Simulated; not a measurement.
Rows from a G0W0 calculation on CdPS3 (C2/m) (G0W0 on LDA, plane waves, PAW; 4×4×2 mesh, 402 empty bands, screening to 90 eV, hard PAW files), in eV. Spin-orbit coupling is left out.

```csv
row,k,band,start,Σx,Σc at the solution,Vxc
A,"(-0.500, -0.500, 0.000)",c1,9.001,-8.932,-3.954,-13.651
B,"(-0.500, -0.500, 0.000)",v1,6.665,-19.620,2.184,-17.056
C,Γ,c1,8.443,-10.252,-3.972,-15.028
D,Γ,c2,9.770,-9.901,-4.360,-15.153
E,"(-0.500, -0.500, 0.000)",c2,9.546,-8.723,-3.932,-13.352
F,Γ,v1,6.182,-19.411,2.183,-16.858
```

Question: Work out each quasiparticle level and how far it moved.

The quasiparticle equation reads E = start + Σx + Σc(E) − Vxc.

```csv
row,E (eV),shift (eV)
A,9.765,+0.765
B,6.285,−0.380
C,9.248,+0.805
D,10.663,+0.893
E,10.243,+0.697
F,5.812,−0.370
```

The gap over the computed points goes from 1.78 eV to 2.96 eV.

Limits: not at the basis limit; no spin-orbit coupling; coarse k mesh.

Cost of the run (G0W0, LDA, CdPS3, 10 atoms, k-mesh 4×4×2, cutoff 600 eV, 402 empty bands, screening cutoff 90 eV, contour deformation): 12 s of wall time on 1 × NVIDIA GB200 (shared by up to 2 runs) with 24 threads of Arm Neoverse V2, shared host.

[Paths, hosts, dates, memory and timing lines, banners, echoed tables and standing remarks are left out of the program output.]

[Logs are printed without paths, hosts, clocks, repeated set-up lines and the standing remarks that a program may print on its own settings, such as how far it seeks lower states.]

[Runs of the session that timed out or met a known fault of the program may be left out.]

[Cells called generated may have been cut or substituted from an entry of the Crystallography Open Database or the Materials Project.]

[Hosts, paths, dates, database ids (printed as entryN), source tags and the programs' standing remarks are cut or masked in the printed files.]
